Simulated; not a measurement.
# Phonons of CaCd (Pm-3m) against volume, part 2 of 2

Aim: how the phonons of CaCd (Pm-3m) shift with volume, and the thermal expansion that follows.

DFT PBEsol, scalar-relativistic, plane waves, PAW; PAW set soft_1.

So far, highest frequency on the path or at a solved wavevector (cm⁻¹): step 2 (the dispersion) 182.

### Step 4. Phonons at the other volume, volume ratio 0.97

The phonons are repeated at this volume on the same k and q meshes.

The input, input.yaml:

```yaml
crystal:
  lattice:
    - [3.7315181267, 0.0, 0.0]
    - [0.0, 3.7315181267, 0.0]
    - [0.0, 0.0, 3.7315181267]
  atoms:
    - { symbol: Ca, position: [0.0, 0.0, 0.0] }
    - { symbol: Cd, position: [0.5, 0.5, 0.5] }
kpoints:
  mp_grid: { grid: [12, 12, 12] }
hamiltonian:
  xc: pbesol
  pseudopotentials: { kind: paw, paw: { folder: soft_1 }, xc_functional: pbe }
scf:
  occupations: { method: methfessel_paxton, width: 0.2 }
output:
  eigenvalues: true
phonons:
  method: dfpt
  qmesh: [4, 4, 4]
  temperatures: { t_max: 1000, t_step: 50 }
  qpath:
    path:
      - [[0.0, 0.0, 0.0], [0.0, 0.5, 0.0], [0.5, 0.5, 0.0], [0.0, 0.0, 0.0], [0.5, 0.5, 0.5], [0.0, 0.5, 0.0]]
      - [[0.5, 0.5, 0.5], [0.5, 0.5, 0.0]]
    npoints: 10
```

Launch:

```
> dft run input.yaml --threads 4 --pin off --max-ram 10240MiB --backend cpu --events-out ev --progress --plain --runs-dir out
```

Numbers of over 12 decimals in the logs are rounded to 6 here.

Output:

```text
[...]
Crystal: 2 atoms, lattice volume = 51.959 Å³
Basis set: ecut = 420 eV, 1021 PW (Γ), exchange–correlation on 50×50×50 points (8 copies of the dense FFT grid, shifted against one another)
Bands: 19, of which v1, the nominal top of the filled ones, is band 15 counted from 1 (14 counted from 0)
Symmetry: 48 space group operations
k-points: 84 of 1728
[...]
SCF iter   1: F=—  HF=-9980.058150 eV  |F-HF|=—  |Δ(HF+E_count)|=         —  Δρ=7.43e-2  dr2=4.65e0  ethr=3.10e-3  ⟨swp⟩=5.7  Hψ=7853  notcnv=0
[...]
SCF iter  10: F=-9978.574503 eV  HF=-9978.574503 eV  |F-HF|=1.09e-11  |Δ(HF+E_count)|=  1.55e-10  S|Δr|=    0.00e0  Δρ=1.23e-7  dr2=5.83e-12  ethr=1.00e-12  ⟨swp⟩=5.2  Hψ=6720  notcnv=0
the search or the solves at the SCF's close seem to have found levels that the self-consistency loop had missed (the run counts 1). By its estimate they hold under 1e-12 electrons; where the run keeps them, the occupations were computed again with them
SCF 1 converged in 10 iterations: F = -9978.574503 eV  dr2 = 5.83e-12
[...]
SCF iter   3: F=-9978.574503 eV  HF=-9978.574503 eV  |F-HF|=5.46e-12  |Δ(HF+E_count)|=  3.64e-12  S|Δr|=    0.00e0  Δρ=7.94e-8  dr2=2.15e-12  ethr=1.00e-12  ⟨swp⟩=1.0  Hψ=3528  notcnv=0
SCF 2 converged in 3 iterations: F = -9978.574503 eV  dr2 = 2.15e-12
[...]
NSCF: frozen V_eff on 84 k-points
[...]
SCF converged after 10 iterations
[...]
Free energy (F): -9978.574503 eV
[...]
Internal energy: -9978.574561 eV  (E = F + TS)
E sigma→0 (E₀):  -9978.574518 eV
Entropy (-TS):   0.000058 eV (0.029 meV/atom)
Fermi energy:    10.114006 eV
[...]
--- Band table (eV; the first three rows and the last of 84) ---
  k-point 0: bands = [... 11 lower, 1.6420, 1.6420, 3.6212, 11.6513, 11.6513, 14.6101, 14.6101, 14.6101]
  k-point 1: bands = [... 11 lower, 1.6369, 1.6433, 3.7077, 11.5076, 11.6652, 14.0126, 14.0126, 14.3947]
  k-point 2: bands = [... 11 lower, 1.6231, 1.6469, 3.9663, 10.9705, 11.7044, 13.4879, 13.4879, 14.1371]
  k-point 83: bands = [... 11 lower, 1.8348, 1.8348, 9.4223, 9.4223, 9.4223, 10.3056, 14.6570, 14.6570]
[...]
ASR residual: 1.435e-5 → 0.000e0 eV/Å²; symmetrization residual: 7.043e-6 eV/Å²
  ASR residual per site (eV/Å²): 1.44e-5 7.61e-6
  Γ frequencies (cm⁻¹): 0.00 0.00 0.00 157.86 157.86 157.86
--- Phonons (arbitrary-q DFPT): 10 irreducible q on the 4×4×4 mesh ---
[...]
interpolated dispersion: 62 rows × 6 modes
[...]
```

It took 6.2 min on 4 threads of Arm Neoverse V2, shared host; peak memory 2.3 GiB; 24 min of CPU time.

Numbers from this step:

```yaml
sum_rule_residual_before_enforcement: 1.44e-5 eV/Å²
highest_frequency_on_the_path_or_at_a_solved_wavevector: 189.7 cm⁻¹
mean_frequency: 114.1 cm⁻¹
debye_temperature_second_moment: 234 K
logarithmic_mean_frequency: 99.9 cm⁻¹
highest_optical_mode_at_the_zone_centre_no_lo_to_term: 157.9 cm⁻¹
lowest_optical_zone_centre_mode: 157.9 cm⁻¹
lowest_mode_on_the_q_mesh_acoustic_modes_at_gamma_apart: 33.46 cm⁻¹
zero_point_energy_per_atom: 21.21 meV
heat_capacity_at_300_k: 24.20 J/(mol atoms K)
vibrational_entropy_at_300_k: 43.67 J/(mol atoms K)
edges_of_the_widest_gap_between_branches_on_path_and_mesh: 85.8, 124.8 cm⁻¹
```

Frequencies (cm⁻¹) solved at each irreducible wavevector; negative means imaginary. Frequencies by wavevector, by row:

| q in reciprocal lattice units | star | mode 1 | mode 2 | mode 3 | mode 4 | mode 5 | mode 6 |
| --- | --- | --- | --- | --- | --- | --- | --- |
| 0 0 0 | 1 | 0 | 0 | 0 | 157.9 | 157.9 | 157.9 |
| 0 0 0.25 | 6 | 55.4 | 55.4 | 61.5 | 150.1 | 150.1 | 164.4 |
| 0 0 -0.5 | 3 | 69.1 | 84.1 | 84.1 | 139.4 | 139.4 | 178.1 |
| 0 0.25 0.25 | 12 | 35.9 | 70.5 | 79.5 | 142.6 | 162.5 | 172.3 |
| 0 0.25 -0.5 | 12 | 47.1 | 64.9 | 85.5 | 132.8 | 167.6 | 184.4 |
| 0 -0.5 -0.5 | 3 | 33.5 | 33.5 | 85.7 | 124.8 | 189.1 | 189.1 |
| 0.25 0.25 0.25 | 8 | 62.4 | 62.4 | 73.6 | 157 | 170.6 | 170.6 |
| 0.25 0.25 -0.5 | 12 | 45.7 | 67 | 80.2 | 162.4 | 167.9 | 186.2 |
| 0.25 -0.5 -0.5 | 6 | 55.2 | 55.2 | 80 | 161.1 | 189.6 | 189.6 |
| -0.5 -0.5 -0.5 | 1 | 69.6 | 69.6 | 69.6 | 189.7 | 189.7 | 189.7 |

The highest optical mode at the zone centre (no LO-TO term) is 157.9 cm⁻¹, +8.0 cm⁻¹ against the base run.

### Step 5. Relaxing at another volume, volume ratio 1.03

The volume is scaled by 1.03 and held; symmetry leaves nothing to relax, so this is a single point. The modes can then be followed against volume.

input.yaml, the sections that differ from step 4:

```yaml
crystal:
  lattice:
    - [3.806922647, 0.0, 0.0]
    - [0.0, 3.806922647, 0.0]
    - [0.0, 0.0, 3.806922647]
  atoms:
    - { symbol: Ca, position: [0.0, 0.0, 0.0] }
    - { symbol: Cd, position: [0.5, 0.5, 0.5] }
output:
  forces: true
  stress: true
  eigenvalues: true
  write_density: true
  write_potential: true
  elf: true
  volumetric_format: npy
# kpoints, hamiltonian, scf: as in step 4
# phonons: removed
```

Output:

```text
[...]
Crystal: 2 atoms, lattice volume = 55.172 Å³
Basis set: ecut = 420 eV, 1045 PW (Γ), exchange–correlation on 54×54×54 points (8 copies of the dense FFT grid, shifted against one another)
Bands: 19, of which v1, the nominal top of the filled ones, is band 15 counted from 1 (14 counted from 0)
Symmetry: 48 space group operations
[...]
k-points: 84 of 1728
[...]
--- Band table (eV; the first three rows and the last of 84) ---
  k-point 0: bands = [... 11 lower, 0.9652, 0.9652, 3.1014, 10.8996, 10.8996, 13.6766, 13.6766, 13.6766]
  k-point 1: bands = [... 11 lower, 0.9607, 0.9663, 3.1831, 10.7512, 10.9147, 13.1083, 13.1083, 13.4318]
  k-point 2: bands = [... 11 lower, 0.9483, 0.9693, 3.4273, 10.2036, 10.9571, 12.6219, 12.6219, 13.1878]
  k-point 83: bands = [... 11 lower, 1.1348, 1.1348, 8.7923, 8.7923, 8.7923, 9.3721, 13.6280, 13.6280]
[key lines of the parts left out:]
SCF converged after 8 iterations
Free energy (F): -9978.575163 eV
Fermi energy:    9.383098 eV
P = ⅓ Tr σ = -0.9864 GPa (-9.864 kbar)
```

Elapsed: 1.6 s, on 4 threads; peak memory 0.38 GiB; 5.6 s of CPU time.

This step gave:

| Quantity | Value |
| --- | --- |
| pressure | -0.9864 GPa |
| volume per atom | 27.59 Å³ |

The run ends at a pressure of -0.99 GPa.

### Step 6. Phonons at the other volume, volume ratio 1.03

The phonons are repeated at this volume on the same k and q meshes.

input.yaml, the sections that differ from step 5:

```yaml
output:
  eigenvalues: true
phonons:
  method: dfpt
  qmesh: [4, 4, 4]
  temperatures: { t_max: 1000, t_step: 50 }
  qpath:
    path:
      - [[0.0, 0.0, 0.0], [0.0, 0.5, 0.0], [0.5, 0.5, 0.0], [0.0, 0.0, 0.0], [0.5, 0.5, 0.5], [0.0, 0.5, 0.0]]
      - [[0.5, 0.5, 0.5], [0.5, 0.5, 0.0]]
    npoints: 10
# crystal, kpoints, hamiltonian, scf: as in step 5
```

Output:

```text
[...]
Crystal: 2 atoms, lattice volume = 55.172 Å³
Basis set: ecut = 420 eV, 1045 PW (Γ), exchange–correlation on 54×54×54 points (8 copies of the dense FFT grid, shifted against one another)
Bands: 19, of which v1, the nominal top of the filled ones, is band 15 counted from 1 (14 counted from 0)
Symmetry: 48 space group operations
k-points: 84 of 1728
[...]
k-point 83: bands = [... 11 lower, 1.1350, 1.1350, 8.7923, 8.7923, 8.7923, 9.3722, 13.6279, 13.6279]
[...]
ASR residual: 8.728e-5 → 0.000e0 eV/Å²; symmetrization residual: 1.335e-5 eV/Å²
  ASR residual per site (eV/Å²): 8.73e-5 8.65e-6
  Γ frequencies (cm⁻¹): 0.00 0.00 0.00 142.32 142.32 142.32
--- Phonons (arbitrary-q DFPT): 10 irreducible q on the 4×4×4 mesh ---
[...]
interpolated dispersion: 62 rows × 6 modes
[...]
[key lines of the parts left out:]
SCF converged after 10 iterations
Free energy (F): -9978.575163 eV
Fermi energy:    9.383101 eV
```

Run time: 6.4 min. Hardware: 4 threads; peak memory 2.4 GiB.

This step gave:

| Quantity | Value |
| --- | --- |
| sum-rule residual before enforcement | 8.73e-5 eV/Å² |
| highest frequency on the path or at a solved wavevector | 174 cm⁻¹ |
| mean frequency | 104 cm⁻¹ |
| Debye temperature (second moment) | 213 K |
| logarithmic mean frequency | 91.4 cm⁻¹ |
| highest optical mode at the zone centre (no LO-TO term) | 142.3 cm⁻¹ |
| lowest optical zone-centre mode | 142.3 cm⁻¹ |
| lowest mode on the q mesh (acoustic modes at Γ apart) | 33.68 cm⁻¹ |
| zero-point energy per atom | 19.33 meV |
| heat capacity at 300 K | 24.33 J/(mol atoms K) |
| vibrational entropy at 300 K | 45.82 J/(mol atoms K) |
| edges of the widest gap between branches, on path and mesh | 77.7, 113.3 cm⁻¹ |

The highest optical mode at the zone centre (no LO-TO term) is 142.3 cm⁻¹, -7.5 cm⁻¹ against the base run.

### Step 7. Grüneisen parameters

The Grüneisen parameter of a mode is minus the logarithmic change of its frequency with volume, −d ln ω / d ln V; weighted by heat capacity it gives the expansion.

Numbers from this step:

| Item | Value |
| --- | --- |
| bulk modulus | 35.9 GPa |

The phonon branches at the labelled points (cm⁻¹):

| point | branch 1 | branch 2 | branch 3 | branch 4 | branch 5 | branch 6 |
| --- | --- | --- | --- | --- | --- | --- |
| Γ | 0 | 0 | 0 | 150 | 150 | 150 |
| halfway | 53 | 53 | 58 | 143 | 143 | 157 |
| X | 66 | 80 | 80 | 133 | 133 | 171 |
| halfway | 45 | 63 | 81 | 127 | 160 | 176 |
| M | 34 | 34 | 82 | 119 | 181 | 181 |
| halfway | 36 | 67 | 76 | 136 | 155 | 164 |
| Γ | 0 | 0 | 0 | 150 | 150 | 150 |
| halfway | 60 | 60 | 70 | 150 | 163 | 163 |
| R | 66 | 66 | 66 | 182 | 182 | 182 |
| halfway | 44 | 64 | 76 | 155 | 161 | 178 |
| X | 66 | 80 | 80 | 133 | 133 | 171 |
| jump to R | 66 | 66 | 66 | 182 | 182 | 182 |
| halfway | 53 | 53 | 76 | 154 | 181 | 181 |
| M | 34 | 34 | 82 | 119 | 181 | 181 |

The same for volume x 0.97:

| point | branch 1 | branch 2 | branch 3 | branch 4 | branch 5 | branch 6 |
| --- | --- | --- | --- | --- | --- | --- |
| Γ | 0 | 0 | 0 | 158 | 158 | 158 |
| X | 69 | 84 | 84 | 139 | 139 | 178 |
| M | 34 | 34 | 86 | 125 | 189 | 189 |
| Γ | 0 | 0 | 0 | 158 | 158 | 158 |
| R | 70 | 70 | 70 | 190 | 190 | 190 |
| X | 69 | 84 | 84 | 139 | 139 | 178 |
| R | 70 | 70 | 70 | 190 | 190 | 190 |
| M | 34 | 34 | 86 | 125 | 189 | 189 |

The same for volume x 1.03:

| point | branch 1 | branch 2 | branch 3 | branch 4 | branch 5 | branch 6 |
| --- | --- | --- | --- | --- | --- | --- |
| Γ | 0 | 0 | 0 | 142 | 142 | 142 |
| X | 62 | 76 | 76 | 127 | 127 | 164 |
| M | 34 | 34 | 78 | 113 | 173 | 173 |
| Γ | 0 | 0 | 0 | 142 | 142 | 142 |
| R | 62 | 62 | 62 | 174 | 174 | 174 |
| X | 62 | 76 | 76 | 127 | 127 | 164 |
| R | 62 | 62 | 62 | 174 | 174 | 174 |
| M | 34 | 34 | 78 | 113 | 173 | 173 |

The first set of phonon branches as a text plot (rows in cm⁻¹):

```
    186 |
    178 |          *******                  ***********   *******
    170 |      **** **    ***            ***      **   *** *
    162 |    **            ****         *          **       *
    154 | ***      *         * ***  **** **         **       *
    146 |****     *           *******  **            **
    138 |    **  *           **      **                **     *
    130 |      *****       **                            *     *
    123 |           *******                                     *
    115 |
    107 |
     99 |
     91 |
     83 |       **********                            ****    ***
     75 |      *  *       *****      ***           ******   **
     67 |     **** *       *** *        *********** **   ***
     59 |   **    * *     *   *     *   *****    ***   **  **
     51 |   *      * *   *             *           *  *      *
     43 |  *        * *        **    **             **        *
     36 |  *         **********                                **
     28 | *                    *** **
     20 | *                     *
     12 |*                       * *
      4 |                         *
         Γ      X      M          Γ            R        X|R     M
```

Mode Grueneisen parameter -dln(w)/dln(V), modes matched by rank; at Γ the acoustic branches take the value of a neighbouring point of the path. The mode Grüneisen parameters at the labelled points ():

| point | branch 1 | branch 2 | branch 3 | branch 4 | branch 5 | branch 6 |
| --- | --- | --- | --- | --- | --- | --- |
| Γ | 1.33 | 1.33 | 1.70 | 1.73 | 1.73 | 1.73 |
| halfway | 1.51 | 1.51 | 1.74 | 1.66 | 1.66 | 1.61 |
| X | 1.73 | 1.64 | 1.64 | 1.54 | 1.54 | 1.39 |
| halfway | 1.17 | 1.22 | 1.64 | 1.56 | 1.58 | 1.58 |
| M | -0.10 | -0.10 | 1.68 | 1.61 | 1.52 | 1.52 |
| halfway | 0.33 | 1.56 | 1.70 | 1.61 | 1.53 | 1.69 |
| Γ | 0.55 | 1.37 | 1.78 | 1.73 | 1.73 | 1.73 |
| halfway | 1.48 | 1.48 | 1.42 | 1.64 | 1.59 | 1.59 |
| R | 1.93 | 1.93 | 1.93 | 1.44 | 1.44 | 1.44 |
| halfway | 1.25 | 1.32 | 1.77 | 1.59 | 1.48 | 1.60 |
| X | 1.73 | 1.64 | 1.64 | 1.54 | 1.54 | 1.39 |
| jump to R | 1.93 | 1.93 | 1.93 | 1.44 | 1.44 | 1.44 |
| halfway | 1.55 | 1.55 | 1.83 | 1.46 | 1.50 | 1.50 |
| M | -0.10 | -0.10 | 1.68 | 1.61 | 1.52 | 1.52 |

The mode Grüneisen parameters as a text plot (rows in , shown from -0.1 to 1.9 only):

```
   1.89 |                                   ********      **
   1.81 |                     *******      *     *  *      ***
   1.72 |********            **********           *  **  *  * **
   1.64 |   *********************   ******* *     * ******      *
   1.56 |    ******************      ** ****       *******   ****
   1.47 |   * *   *           ***       *  *********** *  *****
   1.39 | **   *** *             **     *  *          * ** *
   1.31 |*                *            * **         ***
   1.22 |                            **             **
   1.14 |
   1.06 |           *              **
   0.97 |                *                                    *
   0.89 |           *
   0.81 |            *
   0.72 |
   0.64 |
   0.56 |            *           **                            *
   0.48 |             *        **
   0.39 |                     *
   0.31 |               *  ***
   0.23 |             *
   0.14 |                 *
   0.06 |                *                                      *
  -0.02 |               *
         Γ      X      M          Γ            R        X|R     M
```

(dS/dlnV)/C_V. Table of thermodynamic Grueneisen parameter by temperature:

| temperature (K) | thermodynamic Grueneisen parameter |
| --- | --- |
| 50 | 1.41 |
| 100 | 1.46 |
| 150 | 1.47 |
| 200 | 1.48 |
| 250 | 1.48 |
| 300 | 1.48 |
| 350 | 1.48 |
| 400 | 1.48 |
| 450 | 1.48 |
| 500 | 1.48 |
| 550 | 1.48 |
| 600 | 1.48 |
| 650 | 1.48 |
| 700 | 1.48 |
| 750 | 1.48 |
| 800 | 1.48 |
| 850 | 1.48 |
| 900 | 1.48 |
| 950 | 1.48 |
| 1000 | 1.48 |

Gamma C_V/(B V) at the static volume. The volume expansion by temperature:

| temperature (K) | volume expansion (1e-6/K) |
| --- | --- |
| 50 | 30.7 |
| 100 | 50.4 |
| 150 | 57.1 |
| 200 | 59.9 |
| 250 | 61.3 |
| 300 | 62.0 |
| 350 | 62.5 |
| 400 | 62.8 |
| 450 | 63.0 |
| 500 | 63.2 |
| 550 | 63.3 |
| 600 | 63.4 |
| 650 | 63.4 |
| 700 | 63.5 |
| 750 | 63.5 |
| 800 | 63.5 |
| 850 | 63.5 |
| 900 | 63.6 |
| 950 | 63.6 |
| 1000 | 63.6 |

### Step 8. Outcome

- bulk modulus: 35.9 GPa
- thermodynamic Grüneisen parameter at 300 K: 1.48
- volume expansion at 300 K, estimated: 62.01 × 10⁻⁶ K⁻¹

**Reading.** By this estimate the volume grows by 62.0 × 10⁻⁶ per kelvin at 300 K. The highest optical mode at Γ goes from 158 to 142 cm⁻¹ as the cell grows, a Grüneisen parameter of 1.73. Mode parameters on the path run from -0.1 to 1.9, with a median of 1.6. Branches are matched by rank, so values near crossings are rough. The expansion is the Grüneisen estimate at the static volume, with the static bulk modulus. With no gap, or one that is small against the smearing, the frequencies hang on the k mesh and the smearing, most of all near Kohn anomalies. The PAW files were made for PBE and serve the other functionals too.

[Logs are printed without paths, hosts, clocks, repeated set-up lines and the standing remarks that a program may print on its own settings, such as how far it seeks lower states.]

[Hosts, paths, dates, database ids (printed as entryN), source tags and the programs' standing remarks are cut or masked in the printed files.]
